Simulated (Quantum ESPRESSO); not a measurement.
## TiO: parallel and opposed starts

Wanted: the moments of TiO and the energy of each order that was tried.

Calculated with Quantum ESPRESSO 7.5; PBE; plane waves with GBRV 1.5 PBE potentials, no spin-orbit coupling.

Report form: the programs' logs are mostly left out.

## 1. The structure

The structure is cubic, space group Pm-3m (No. 221). Conventional cell: a = 4.087 Å, b = 4.087 Å, c = 4.087 Å, α = 90.00°, β = 90.00°, γ = 90.00°. Nearest to Ti lie 4 O at 2.04 Å. Nearest to O lie 4 Ti at 2.04 Å. Farther neighbours and most contacts between anions are not listed.

The cell comes from Materials Project 2023-11-01, a database of computed structures, and need not be the stable phase.

## 2. Run 1 (ferro +++)

The signs are those of the starting moments on the seeded atoms, the atoms that are given a moment.

File pw.in:

```
&CONTROL
  calculation = 'scf'
  prefix = 'pwscf'
  outdir = './tmp'
  pseudo_dir = './pseudo'
  disk_io = 'nowf'
/
&SYSTEM
  ibrav = 0
  celldm(1) = 8
  nat = 6
  ntyp = 2
  ecutwfc = 40
  ecutrho = 280
  nbnd = 39
  occupations = 'smearing'
  smearing = 'fd'
  degauss = 0.00367493
  nspin = 2
  starting_magnetization(1) = 0.0833
  starting_magnetization(2) = 0
/
&ELECTRONS
  conv_thr = 1.2d-08
  electron_maxstep = 150
  mixing_beta = 0.3
/
ATOMIC_SPECIES
Ti     47.8670 ti_pbe_v1.4.uspp.F.UPF
O      15.9990 o_pbe_v1.2.uspp.F.UPF
CELL_PARAMETERS alat
   0.9653354102840    0.0000000000000    0.0000000000000
   0.0000000000000    0.9653354102840    0.0000000000000
   0.0000000000000    0.0000000000000    0.9653354102840
ATOMIC_POSITIONS crystal
Ti      0.5000000000    0.5000000000    0.0000000000
Ti      0.0000000000    0.5000000000    0.5000000000
Ti      0.5000000000    0.0000000000    0.5000000000
O       0.0000000000    0.5000000000    0.0000000000
O       0.5000000000    0.0000000000    0.0000000000
O       0.0000000000    0.0000000000    0.5000000000
K_POINTS automatic
6 6 6 0 0 0
```

The run is started by

```sh
$ OMP_NUM_THREADS=1 mpirun -n 2 pw.x -nk 2 -in pw.in > pw.out
```

Elapsed: 37 s, on 2 MPI ranks of Arm Neoverse V1, shared host; peak memory 0.25 GiB; 74 s of CPU time.

Spin moment in the atom's sphere by atom:

```csv
atom,spin moment in the atom's sphere (μB)
Ti1,0.174
Ti2,0.174
Ti3,0.174
O4,0.004
O5,0.004
O6,0.004
```

Read from the output:

- smearing term TS: 0.03880 eV
- magnetization: 0.942 μB
- absolute magnetization: 0.953 μB
- final state: ferromagnetic

Spin density in the ac plane at fractional y = 0.000, with atoms of Ti and O within 0.2 Å of it.

Ten even steps from '0' (-0.01 e/Å³) to '9' (0.10 e/Å³), each cell a mean:
```
00000001000000
00000001000000
00000000000000
00000011000000
00000111110000
00001245310000
01001389511011
00001378411000
00001233210000
00000111100000
00000000000000
00000000000000
00000001000000
00000000000000
```
Columns run along a (4.1 Å), rows up along c (4.1 Å). Atoms in or near the plane, at fractional coordinates: Ti at (0.50, 0.50), O at (0.50, 0.00), O at (0.00, 0.50).

Valence density in the ac plane at fractional y = 0.000, with atoms of Ti and O within 0.2 Å of it. It is the smooth field of the valence electrons, not physical close to the nuclei.

Values in e/Å³, 14 rows by 14 columns, each cell a mean:
```
0.0 0.0 0.1 0.2 0.8 2.8 6.0 6.4 3.9 1.1 0.3 0.1 0.0 0.0
0.0 0.0 0.1 0.2 0.5 1.4 2.8 3.1 1.8 0.7 0.2 0.1 0.0 0.0
0.1 0.1 0.1 0.1 0.2 0.5 0.9 1.0 0.7 0.3 0.1 0.1 0.1 0.1
0.3 0.2 0.2 0.1 0.2 0.3 0.5 0.6 0.4 0.2 0.1 0.1 0.2 0.3
1.2 0.8 0.4 0.2 0.3 0.8 1.9 2.1 1.1 0.4 0.2 0.3 0.7 1.1
4.4 2.4 0.9 0.4 0.7 3.2 6.9 7.4 4.5 1.1 0.4 0.7 1.8 3.9
6.8 4.3 1.4 0.6 1.3 5.9 6.1 4.1 7.4 2.1 0.6 1.0 3.1 6.4
6.5 3.9 1.3 0.5 1.1 5.3 7.1 6.1 6.9 1.9 0.5 0.9 2.8 6.0
3.1 1.8 0.7 0.3 0.5 2.2 5.3 5.9 3.2 0.8 0.3 0.5 1.4 2.8
0.8 0.6 0.3 0.2 0.2 0.5 1.1 1.3 0.7 0.3 0.2 0.2 0.5 0.8
0.2 0.2 0.1 0.1 0.2 0.3 0.5 0.6 0.4 0.2 0.1 0.1 0.2 0.2
0.1 0.1 0.1 0.1 0.3 0.7 1.3 1.4 0.9 0.4 0.2 0.1 0.1 0.1
0.0 0.0 0.1 0.2 0.6 1.8 3.9 4.3 2.4 0.8 0.2 0.1 0.0 0.0
0.0 0.0 0.1 0.2 0.8 3.1 6.5 6.8 4.4 1.2 0.3 0.1 0.0 0.0
```
Columns run along a (4.1 Å), rows up along c (4.1 Å). Atoms in or near the plane, at fractional coordinates: Ti at (0.50, 0.50), O at (0.50, 0.00), O at (0.00, 0.50).

## 3. Run 2, typed as ferri ++−

Edit pw.in of step 2 so:

```diff
@@ -11,6 +11,6 @@
   nat = 6
-  ntyp = 2
+  ntyp = 3
   ecutwfc = 40
   ecutrho = 280
-  nbnd = 39
+  nbnd = 38
   occupations = 'smearing'
@@ -20,3 +20,4 @@
   starting_magnetization(1) = 0.0833
-  starting_magnetization(2) = 0
+  starting_magnetization(2) = -0.0833
+  starting_magnetization(3) = 0
 /
@@ -28,3 +29,4 @@
 ATOMIC_SPECIES
-Ti     47.8670 ti_pbe_v1.4.uspp.F.UPF
+Ti1    47.8670 ti_pbe_v1.4.uspp.F.UPF
+Ti2    47.8670 ti_pbe_v1.4.uspp.F.UPF
 O      15.9990 o_pbe_v1.2.uspp.F.UPF
@@ -35,5 +37,5 @@
 ATOMIC_POSITIONS crystal
-Ti      0.5000000000    0.5000000000    0.0000000000
-Ti      0.0000000000    0.5000000000    0.5000000000
-Ti      0.5000000000    0.0000000000    0.5000000000
+Ti1     0.5000000000    0.5000000000    0.0000000000
+Ti1     0.0000000000    0.5000000000    0.5000000000
+Ti2     0.5000000000    0.0000000000    0.5000000000
 O       0.0000000000    0.5000000000    0.0000000000
```

Wall time 86 s (2 MPI ranks); peak memory 0.39 GiB.

Spin moment in the atom's sphere by atom:

```csv
atom,spin moment in the atom's sphere (μB)
Ti1,0.174
Ti2,0.174
Ti3,0.174
O4,0.004
O5,0.004
O6,0.004
```

Read from the output:

* smearing term TS: 0.03880 eV
* magnetization: 0.942 μB
* absolute magnetization: 0.953 μB
* final state: ferromagnetic

The typed signs were not kept.

Spin density in the ac plane at fractional y = 0.000, with atoms of Ti and O within 0.2 Å of it.

Ten even steps from '0' (-0.01 e/Å³) to '9' (0.10 e/Å³), each cell a mean:
```
00000001000000
00000001000000
00000000000000
00000011000000
00000111110000
00001245310000
01001389511011
00001378411000
00001233210000
00000111100000
00000000000000
00000000000000
00000001000000
00000000000000
```
Columns run along a (4.1 Å), rows up along c (4.1 Å). Atoms in or near the plane, at fractional coordinates: Ti at (0.50, 0.50), O at (0.50, 0.00), O at (0.00, 0.50).

Valence density in the ac plane at fractional y = 0.000, with atoms of Ti and O within 0.2 Å of it. It is the smooth field of the valence electrons, not physical close to the nuclei.

Ten even steps from '_' (0.0 e/Å³) to '@' (7.4 e/Å³), each cell a mean:
```
__________--%%%%++..________
__________..--==::__________
____________....____________
____________________________
....______..::::..________..
++--..____==@@@@**..____::++
@@++..__..##%%++@@::__..==%%
%%++..__..##@@%%@@::__..--%%
==::______::####==..____..--
..__________....____________
____________________________
____________......__________
__________::++++--..________
________..==%%@@++..________
```
Columns run along a (4.1 Å), rows up along c (4.1 Å). Atoms in or near the plane, at fractional coordinates: Ti at (0.50, 0.50), O at (0.50, 0.00), O at (0.00, 0.50).

## 4. Start 3: no spin polarisation

File pw.in:

```
&CONTROL
  calculation = 'scf'
  prefix = 'pwscf'
  outdir = './tmp'
  pseudo_dir = './pseudo'
  disk_io = 'nowf'
/
&SYSTEM
  ibrav = 0
  celldm(1) = 8
  nat = 6
  ntyp = 2
  ecutwfc = 40
  ecutrho = 280
  nbnd = 37
  occupations = 'smearing'
  smearing = 'fd'
  degauss = 0.00367493
/
&ELECTRONS
  conv_thr = 1.2d-08
  electron_maxstep = 150
  mixing_beta = 0.3
/
ATOMIC_SPECIES
Ti     47.8670 ti_pbe_v1.4.uspp.F.UPF
O      15.9990 o_pbe_v1.2.uspp.F.UPF
CELL_PARAMETERS alat
   0.9653354102840    0.0000000000000    0.0000000000000
   0.0000000000000    0.9653354102840    0.0000000000000
   0.0000000000000    0.0000000000000    0.9653354102840
ATOMIC_POSITIONS crystal
Ti      0.5000000000    0.5000000000    0.0000000000
Ti      0.0000000000    0.5000000000    0.5000000000
Ti      0.5000000000    0.0000000000    0.5000000000
O       0.0000000000    0.5000000000    0.0000000000
O       0.5000000000    0.0000000000    0.0000000000
O       0.0000000000    0.0000000000    0.5000000000
K_POINTS automatic
6 6 6 0 0 0
```

It took 15 s on 2 MPI ranks; peak memory 0.21 GiB.

This step gave:

```
smearing term TS : 0.05906 eV
final state      : non-magnetic (no spin polarisation)
```

## 5. A faulty input

As a test, an input with a fault in it is run.

File pw.in:

```
&CONTROL
  calculation = 'scf'
  prefix = 'pwscf'
  outdir = './tmp'
  pseudo_dir = './pseudo'
  disk_io = 'nowf'
/
&SYSTEM
  ibrav = 0
  nat = 6
  ntyp = 2
  ecutwfc = 40
  ecutrho = 280
  nbnd = 39
  occupations = 'smearing'
  smearing = 'fd'
  degauss = 0.00367493
  nspin = 2
  starting_magnetization(1) = 0.0833
  starting_magnetization(2) = 0
/
&ELECTRONS
  conv_thr = 1.2d-08
  electron_maxstep = 100
  mixing_beta = 0.3
/
ATOMIC_SPECIES
Ti     47.8670 missing.upf
O      15.9990 o_pbe_v1.2.uspp.F.UPF
CELL_PARAMETERS angstrom
   4.0866680000    0.0000000000    0.0000000000
   0.0000000000    4.0866680000    0.0000000000
   0.0000000000    0.0000000000    4.0866680000
ATOMIC_POSITIONS crystal
Ti      0.5000000000    0.5000000000    0.0000000000
Ti      0.0000000000    0.5000000000    0.5000000000
Ti      0.5000000000    0.0000000000    0.5000000000
O       0.0000000000    0.5000000000    0.0000000000
O       0.5000000000    0.0000000000    0.0000000000
O       0.0000000000    0.0000000000    0.5000000000
K_POINTS automatic
6 6 6 0 0 0
```

The job ended after 0.74 s (2 MPI ranks; peak memory 0.06 GiB).

The input was rejected at the start.

The program's message: “readpp (1): file ./pseudo/missing.upf not found”

The fault put into the input: a potential file that isn't there.

## 6. Ranking

An order is kept where moments of 0.15 μB or more survive with the typed signs; meshes match where a doubled cell samples the same k points as the first cell.

Orders:

```csv
start,final state,typed order kept,energy over the lowest (meV a seeded atom),largest site moment (μB),net moment (μB a cell of the first run),mesh matched,CPU time (s)
ferro +++,ferromagnetic,yes,0,0.1743,0.9417,yes,74.29
ferri ++-,ferromagnetic,no,0,0.1743,0.9417,yes,172.4
no spin polarisation,non-magnetic,-,1.904,0,0,yes,29.43
```

## 7. What came out

```
lowest state found    : ferromagnetic (from ferro +++ and ferri ++-)
largest site moment   : 0.174 μB
state without moments : 1.90 meV a seeded atom higher
```

In words: At this level spin polarisation gains little. 1 start left the typed signs, so such an energy belongs to the state reached, not the one typed. This is the lowest of 3 collinear or spinless starts, no proof of the ground state. No Hubbard term acts here. In such compounds local and semilocal functionals without one often delocalise the d electrons, and can shrink or lose moments and miss the size, sign and order of the couplings. The smearing term is large for its width, so states at the Fermi level are partly filled: at this level the cell is a metal or has a gap of a few widths at most.

[Logs and program files are shortened in this print: banners, set-up blocks, solver, clock and traceback lines can be left out without a mark of their own.]

[Logs are printed without paths, hosts, clocks, repeated set-up lines and the standing remarks that a program may print on its own settings, such as how far it seeks lower states.]

[Hosts, paths, dates, database ids (printed as entryN), source tags and the programs' standing remarks are cut or masked in the printed files.]

[Where a cell is said to come from a database of computed structures, the database is the Materials Project.]
